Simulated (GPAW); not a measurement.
## Local fields in the dielectric function of NaH (Fm-3m)

Wanted: the dielectric function of NaH (Fm-3m), with cost.

Main program and level: GPAW 26.7.0; LDA and many-body steps on it, plane waves.

**1. Starting point**

The structure is cubic, space group Fm-3m (No. 225). Conventional cell: a = 4.773 Å, b = 4.773 Å, c = 4.773 Å, α = 90.00°, β = 90.00°, γ = 90.00°. Nearest to Na lie 6 H at 2.39 Å. Nearest to H lie 6 Na at 2.39 Å. Farther neighbours are not listed.

As a file:

```cif
data_structure
_symmetry_space_group_name_H-M 'Fm-3m'
_symmetry_Int_Tables_number 225
_cell_length_a 4.7728
_cell_length_b 4.7728
_cell_length_c 4.7728
_cell_angle_alpha 90.000
_cell_angle_beta 90.000
_cell_angle_gamma 90.000
_cell_volume 108.73
loop_
_atom_site_label
_atom_site_type_symbol
_atom_site_symmetry_multiplicity
_atom_site_Wyckoff_symbol
_atom_site_fract_x
_atom_site_fract_y
_atom_site_fract_z
_atom_site_occupancy
Na1 Na 4 a 0.00000 0.00000 0.00000 1
H1 H 4 b 0.50000 0.00000 0.00000 1
```

The cell and positions are those that the Materials Project relaxed with its own functionals (PBE, PBE+U or r2SCAN), kept fixed.

**2. Empty states on the mesh, 10×10×10 mesh, 36 bands**

This step: GPAW 26.7.0; DFT, LDA, plane waves, PAW.

The sums over transitions need many empty states on a uniform mesh; this step solves for them.

Input file run.py:

```python
import json
import numpy as np
from gpaw.mpi import world
from gpaw import GPAW

calc = GPAW('gs.gpw').fixed_density(kpts={'size': (10, 10, 10), 'gamma': True},
    nbands=42,
    convergence={'bands': 36},
    txt='nscf.txt')
calc.write('full.gpw', mode='all')
res = {}
kpts = calc.get_ibz_k_points()
res['kpts'] = kpts
res['eigenvalues'] = [calc.get_eigenvalues(kpt=k) for k in range(len(kpts))]
res['n_electrons'] = calc.get_number_of_electrons()

if world.rank == 0:
    with open('result.json', 'w') as f:
        json.dump(res, f, default=lambda x: x.tolist())
```

Run with:

```console
$ mpirun -n 4 gpaw python run.py
```

Numbers of over 12 decimals in the logs are rounded to 6 here.

Log:

```text
Diagonalizing LCAO Hamiltonian
Converting LCAO to pw mode
convergence criteria:
- Maximum integral of absolute [eigenst]ate change: 4e-08 eV^2 / valence electron
maximum number of iterations: 100

SCF iterations
|iter     |     time |      energy | eigst |  dens |
|iter:   1|  |             | +4.16 |       |
|iter:   2|  |             | +2.73 |       |
|iter:   3|  |             | +1.65 |       |
[...]
|iter:  15|  |             | -6.68 |       |
|iter:  16|  |             | -7.10 |       |
|iter:  17|  |             | -7.49c|       |
SCF steps: 17
  __  _  _
 | _ |_)|_||  |
 |__||  | ||/\| - 26.7.0

Input parameters:
  mode=PW(ecut=600.0),
  convergence={'bands': 36},
  gpts=array([20, 20, 20]),
  kpts=MonkhorstPack(size=(10, 10, 10), gamma=True),
  maxiter=100,
  nbands=42,
  occupations=Occupations(name='fermi-dirac', width=0.001, fixmagmom=False),
  parallel={},
  xc=XC(name='LDA')
# Writing to full.gpw (mode='all')
  [... matrices ...]

timing:  # [seconds]
  Total: 0.044  # ━━━━━━━━━━━━━━━━━━━━━━━━━━━━━━━━━━━━━━━━━━━━━━━━━━━━━━━━━━━
```

Run time: 13 s. Hardware: 4 MPI ranks of Arm Neoverse V1, shared host; peak memory 0.64 GiB; 50 s of CPU time.

Numbers from this step:

| Quantity | Value |
| --- | --- |
| gap | 3.488 eV |
| k of the valence top | 0.5, 0.3, -0.2 |
| k of the conduction bottom | 0.5, 0.5, 0.5 |
| least direct gap | 4.398 eV |
| k points computed | 47 |
| lowest point of the top converged band, above the valence top | 57.5944 eV |

On this mesh the gap is 3.488 eV.

**3. RPA response**

The response function is computed on a frequency grid, with local fields up to the given cutoff.

This step: linear response, RPA, on LDA, plane waves, PAW.

Input file run.py:

```python
import json
import numpy as np
from gpaw.mpi import world
from gpaw.response.df import DielectricFunction

df = DielectricFunction('full.gpw',
    ecut=50,
    nbands=36,
    eta=0.2,
    frequencies={'type': 'nonlinear', 'domega0': 0.05, 'omega2': 10.0},
    intraband=False,
    txt='df.txt')
res = {'optical': {}, 'eels': []}
for d in 'x':
    y0, y = df.get_dielectric_function(direction=d, xc='RPA', filename=None)
    res['optical'][d] = [y0.real, y0.imag, y.real, y.imag]
res['w'] = df.get_frequencies()
for q_c in [[0.1, 0, 0], [0.2, 0, 0], [0.5, 0, 0], [0.8, 0, 0], [1.2, 0, 0]]:
    res['eels'].append(df.get_eels_spectrum(q_c=q_c, xc='RPA', filename=None))

if world.rank == 0:
    with open('result.json', 'w') as f:
        json.dump(res, f, default=lambda x: x.tolist())
```

Run with:

```console
$ mpirun -n 4 gpaw python run.py
```

Log:

```text
Using integrator: PointIntegrator
NonLinearFrequencyDescriptor(from 0.000 to 87.042 eV, 379 points)
Nonperiodic BCs:  [False False False]
Using integrator: PointIntegrator
NonLinearFrequencyDescriptor(from 0.000 to 87.042 eV, 379 points)
Nonperiodic BCs:  [False False False]

Calculating chi0 body with:
    Ground state adapter containing:
    Number of spins: 1
    Number of kpoints: 1000
    Number of irreducible kpoints: 47
    Number of completely occupied states: 4
    Number of partially occupied states: 4
    Occupied states memory: 0.48828125 M / cpu

    Linear response parametrization:
    q_c: [0.0, 0.0, 0.0]
    Number of frequency points: 379
    Planewave cutoff: 50.0
    Number of bands: 36
    Number of planewaves: 15
    Broadening (eta): 0.2
    comm.size: 4
    kncomm.size: 4
    blockcomm.size: 1

    Memory estimate of potentially large arrays:
        chi0_wGG: 1.301193 M / cpu
Integrating chi0 body.

Symmetries of q_c:
    Direct symmetries (Uq -> q): 48
    Indirect symmetries (TUq -> q): 0
In total 48 allowed symmetries.

  [... matrices ...]
47 groups of equivalent kpoints. 95.3% reduction.

Integral kind: spectral function

Calculating chi0 optical extensions with:
    Ground state adapter containing:
    Number of spins: 1
    Number of kpoints: 1000
    Number of irreducible kpoints: 47
    Number of completely occupied states: 4
    Number of partially occupied states: 4
    Occupied states memory: 0.48828125 M / cpu

    Linear response parametrization:
    Number of frequency points: 379
    Planewave cutoff: 50.0
    Number of bands: 36
    Number of planewaves: 15
    Broadening (eta): 0.2
Integrating chi0 head and wings.

Symmetries of q_c:
    Direct symmetries (Uq -> q): 48
    Indirect symmetries (TUq -> q): 0
In total 48 allowed symmetries.

  [... matrices ...]
47 groups of equivalent kpoints. 95.3% reduction.

Integral kind: spectral function wings

Calculating chi0 body with:
    Ground state adapter containing:
    Number of spins: 1
    Number of kpoints: 1000
    Number of irreducible kpoints: 47
    Number of completely occupied states: 4
    Number of partially occupied states: 4
    Occupied states memory: 0.48828125 M / cpu

    Linear response parametrization:
    q_c: [0.1, 0.0, 0.0]
    Number of frequency points: 379
    Planewave cutoff: 50.0
    Number of bands: 36
    Number of planewaves: 18
    Broadening (eta): 0.2
    comm.size: 4
    kncomm.size: 4
    blockcomm.size: 1

    Memory estimate of potentially large arrays:
        chi0_wGG: 1.873718 M / cpu
Integrating chi0 body.

Symmetries of q_c:
    Direct symmetries (Uq -> q): 6
    Indirect symmetries (TUq -> q): 0
In total 6 allowed symmetries.

  [... matrices ...]
220 groups of equivalent kpoints. 78.0% reduction.

Integral kind: spectral function

[... 4 further calls ...]
```

It took 9.2 s on 4 MPI ranks; peak memory 0.78 GiB.

Numbers from this step:

```yaml
eps_at_zero_frequency: 3.084
the_same_without_local_fields: 3.413
```

The static value is 3.08.

RPA, broadening 0.2 eV. Table of ε₂ by photon energy; read off at these points:

```
photon energy (eV)  xx, no local fields  xx, local fields
               0.0                    0                 0
               1.0               0.0331            0.0261
               2.0               0.0843            0.0656
               3.0                0.209             0.158
               4.0                0.898             0.628
               5.0                 9.48              6.23
               5.2                 9.88              7.64
               6.0                 4.19              4.62
               7.0                 2.56              2.58
               8.0                 1.01              1.03
               9.0                0.969              1.09
              10.0                0.483             0.561
              11.0                0.551             0.618
              12.0                0.266             0.346
              13.0                0.330             0.421
              14.0                0.204             0.242
              15.0                0.152             0.218
              16.0                0.136             0.207
              17.0               0.0797             0.109
              18.0               0.0779             0.123
              19.0               0.0408            0.0533
              20.0               0.0529            0.0663
              21.0               0.0802            0.0951
              22.0               0.0811             0.134
              23.0               0.0653             0.117
              24.0               0.0415            0.0883
              25.0               0.0405            0.0792
              26.0                0.102             0.139
              27.0                0.158             0.153
              28.0                0.110             0.108
              29.0               0.0952            0.0901
              30.0               0.0845            0.0870
              31.0               0.0945            0.0949
              32.0               0.0851            0.0775
              33.0               0.0777            0.0743
              34.0                0.103            0.0902
              35.0               0.0953            0.0812
              36.0                0.123             0.106
              37.0               0.0975            0.0851
              38.0                0.123             0.106
              39.0               0.0879            0.0813
```

The loss function, xx has structure finer than the step of the table below, so its rows give means over 1 eV, whole bins alone (the curve runs from 0 to 39.8 eV). Peaks (eV: height): 9.4: 1.28, 10.2: 1.83, 12.0: 1.78.

Optical limit, local fields. Loss function, xx against energy loss; means over each step:

```
energy loss (eV)  loss function, xx
               1            0.00266
               2            0.00587
               3             0.0107
               4             0.0252
               5             0.0932
               6              0.218
               7              0.375
               8              0.758
               9               1.05
              10               1.44
              11               1.25
              12               1.37
              13              0.971
              14              0.720
              15              0.583
              16              0.415
              17              0.236
              18              0.210
              19             0.0997
              20             0.0956
              21              0.108
              22              0.147
              23              0.143
              24              0.124
              25             0.0987
              26              0.135
              27              0.158
              28              0.134
              29              0.104
              30              0.100
              31              0.105
              32             0.0882
              33             0.0846
              34             0.0904
              35             0.0888
              36              0.106
              37             0.0872
              38              0.103
              39             0.0948
```

The -Im 1/eps(q) has structure finer than the step of the table below, so its rows give means over 2.5 eV, whole bins alone (the curve runs from 0 to 39.8 eV). Peaks (eV: height): q = 0.228 1/A 10.40: 1.57, 11.60: 1.48; q = 0.456 1/A 12.40: 1.32, 14.40: 0.924; q = 1.140 1/A 15.60: 1.09; q = 1.824 1/A 15.80: 0.413, 17.80: 0.496, 21.80: 0.498, 24.40: 0.381; q = 2.736 1/A 23.20: 0.153, 25.40: 0.152, 32.40: 0.142, 39.20: 0.152.

RPA, local fields; q along the first reciprocal vector. Table of -Im 1/eps(q) by energy loss; means over each step:

```
energy loss (eV)  q = 0.228 1/A  q = 0.456 1/A  q = 1.140 1/A  q = 1.824 1/A  q = 2.736 1/A
             2.5        0.00801        0.00737        0.00512        0.00215         3.8e-4
             5.0         0.0953         0.0800         0.0758         0.0359        0.00317
             7.5          0.534          0.440          0.194          0.101         0.0114
            10.0           1.19           1.04          0.416          0.141         0.0237
            12.5           1.14           1.13          0.550          0.217         0.0525
            15.0          0.594          0.678          0.829          0.324         0.0849
            17.5          0.233          0.260          0.544          0.371          0.104
            20.0          0.105          0.126          0.331          0.270         0.0855
            22.5          0.146          0.151          0.203          0.369          0.127
            25.0          0.123          0.122          0.123          0.279          0.132
            27.5          0.140          0.134          0.119          0.192          0.108
            30.0         0.0987         0.0943         0.0879          0.161          0.121
            32.5         0.0834         0.0845         0.0855          0.119          0.134
            35.0         0.0905         0.0897         0.0900          0.110          0.124
            37.5         0.0916         0.0911         0.0909          0.107          0.124
```

**4. ALDA response**

This step: linear response, ALDA, on LDA, plane waves, PAW.

Changes to run.py since step 3:

```diff
@@ -14,7 +14,7 @@
 for d in 'x':
-    y0, y = df.get_dielectric_function(direction=d, xc='RPA', filename=None)
+    y0, y = df.get_dielectric_function(direction=d, xc='ALDA', filename=None)
     res['optical'][d] = [y0.real, y0.imag, y.real, y.imag]
 res['w'] = df.get_frequencies()
-for q_c in [[0.1, 0, 0], [0.2, 0, 0], [0.5, 0, 0], [0.8, 0, 0], [1.2, 0, 0]]:
-    res['eels'].append(df.get_eels_spectrum(q_c=q_c, xc='RPA', filename=None))
+for q_c in [[0.5, 0, 0]]:
+    res['eels'].append(df.get_eels_spectrum(q_c=q_c, xc='ALDA', filename=None))
```

Run with:

```console
$ mpirun -n 4 gpaw python run.py
```

Log:

```text
Using integrator: PointIntegrator
NonLinearFrequencyDescriptor(from 0.000 to 87.042 eV, 379 points)
Nonperiodic BCs:  [False False False]
Using integrator: PointIntegrator
NonLinearFrequencyDescriptor(from 0.000 to 87.042 eV, 379 points)
Nonperiodic BCs:  [False False False]

Calculating chi0 body with:
    Ground state adapter containing:
    Number of spins: 1
    Number of kpoints: 1000
    Number of irreducible kpoints: 47
    Number of completely occupied states: 4
    Number of partially occupied states: 4
    Occupied states memory: 0.48828125 M / cpu

    Linear response parametrization:
    q_c: [0.0, 0.0, 0.0]
    Number of frequency points: 379
    Planewave cutoff: 50.0
    Number of bands: 36
    Number of planewaves: 15
    Broadening (eta): 0.2
    comm.size: 4
    kncomm.size: 4
    blockcomm.size: 1

    Memory estimate of potentially large arrays:
        chi0_wGG: 1.301193 M / cpu
Integrating chi0 body.

Symmetries of q_c:
    Direct symmetries (Uq -> q): 48
    Indirect symmetries (TUq -> q): 0
In total 48 allowed symmetries.

  [... matrices ...]
47 groups of equivalent kpoints. 95.3% reduction.

Integral kind: spectral function

Calculating chi0 optical extensions with:
    Ground state adapter containing:
    Number of spins: 1
    Number of kpoints: 1000
    Number of irreducible kpoints: 47
    Number of completely occupied states: 4
    Number of partially occupied states: 4
    Occupied states memory: 0.48828125 M / cpu

    Linear response parametrization:
    Number of frequency points: 379
    Planewave cutoff: 50.0
    Number of bands: 36
    Number of planewaves: 15
    Broadening (eta): 0.2
Integrating chi0 head and wings.

Symmetries of q_c:
    Direct symmetries (Uq -> q): 48
    Indirect symmetries (TUq -> q): 0
[...]
(0,0)   1.00000000  0.99990516  yes
      (1,-1)  0.00000000  0.00000000  yes
      (1,0)   0.00000000  0.00000000  yes
[...]
In total: 1.000000 of the surface norm square is covered on average
      In total: 1.000000 of the surface norm square could be covered on average

    RSHE of atom 1
      (l,m)   max weight  avg weight  included
[...]
In total: 1.000000 of the surface norm square is covered on average
      In total: 1.000000 of the surface norm square could be covered on average

  [... matrices ...]

Calculating chi0 body with:
    Ground state adapter containing:
    Number of spins: 1
    Number of kpoints: 1000
    Number of irreducible kpoints: 47
    Number of completely occupied states: 4
    Number of partially occupied states: 4
    Occupied states memory: 0.48828125 M / cpu

    Linear response parametrization:
    q_c: [0.5, 0.0, 0.0]
    Number of frequency points: 379
    Planewave cutoff: 50.0
    Number of bands: 36
    Number of planewaves: 22
    Broadening (eta): 0.2
    comm.size: 4
    kncomm.size: 4
    blockcomm.size: 1

    Memory estimate of potentially large arrays:
        chi0_wGG: 2.799011 M / cpu
Integrating chi0 body.

Symmetries of q_c:
    Direct symmetries (Uq -> q): 12
    Indirect symmetries (TUq -> q): 0
In total 12 allowed symmetries.

  [... matrices ...]
116 groups of equivalent kpoints. 88.4% reduction.

Integral kind: spectral function

Calculating ALDA kernel
Calculating f(G)
    Calculating PAW corrections

    RSHE of atom 0
      (l,m)   max weight  avg weight  included
[...]
In total: 1.000000 of the surface norm square is covered on average
      In total: 1.000000 of the surface norm square could be covered on average

    RSHE of atom 1
      (l,m)   max weight  avg weight  included
[...]
(2,-1)  0.00000000  0.00000000  yes
      (2,0)   0.00000000  0.00000000  yes
[... further lines of this kind ...]
      In total: 1.000000 of the surface norm square is covered on average
      In total: 1.000000 of the surface norm square could be covered on average
```

It took 4.7 s on 4 MPI ranks; peak memory 0.79 GiB; 18 s of CPU time.

This step gave:

| Property | Result |
| --- | --- |
| ε at zero frequency | 3.358 |
| the same without local fields | 3.413 |

The static value is 3.36.

[end of part 1 of 2]

[Paths, hosts, dates, memory and timing lines, banners, echoed tables and standing remarks are left out of the program output.]

[Logs are printed without paths, hosts, clocks, repeated set-up lines and the standing remarks that a program may print on its own settings, such as how far it seeks lower states.]

[Runs of the session that timed out or met a known fault of the program may be left out.]

[Hosts, paths, dates, database ids (printed as entryN), source tags and the programs' standing remarks are cut or masked in the printed files.]
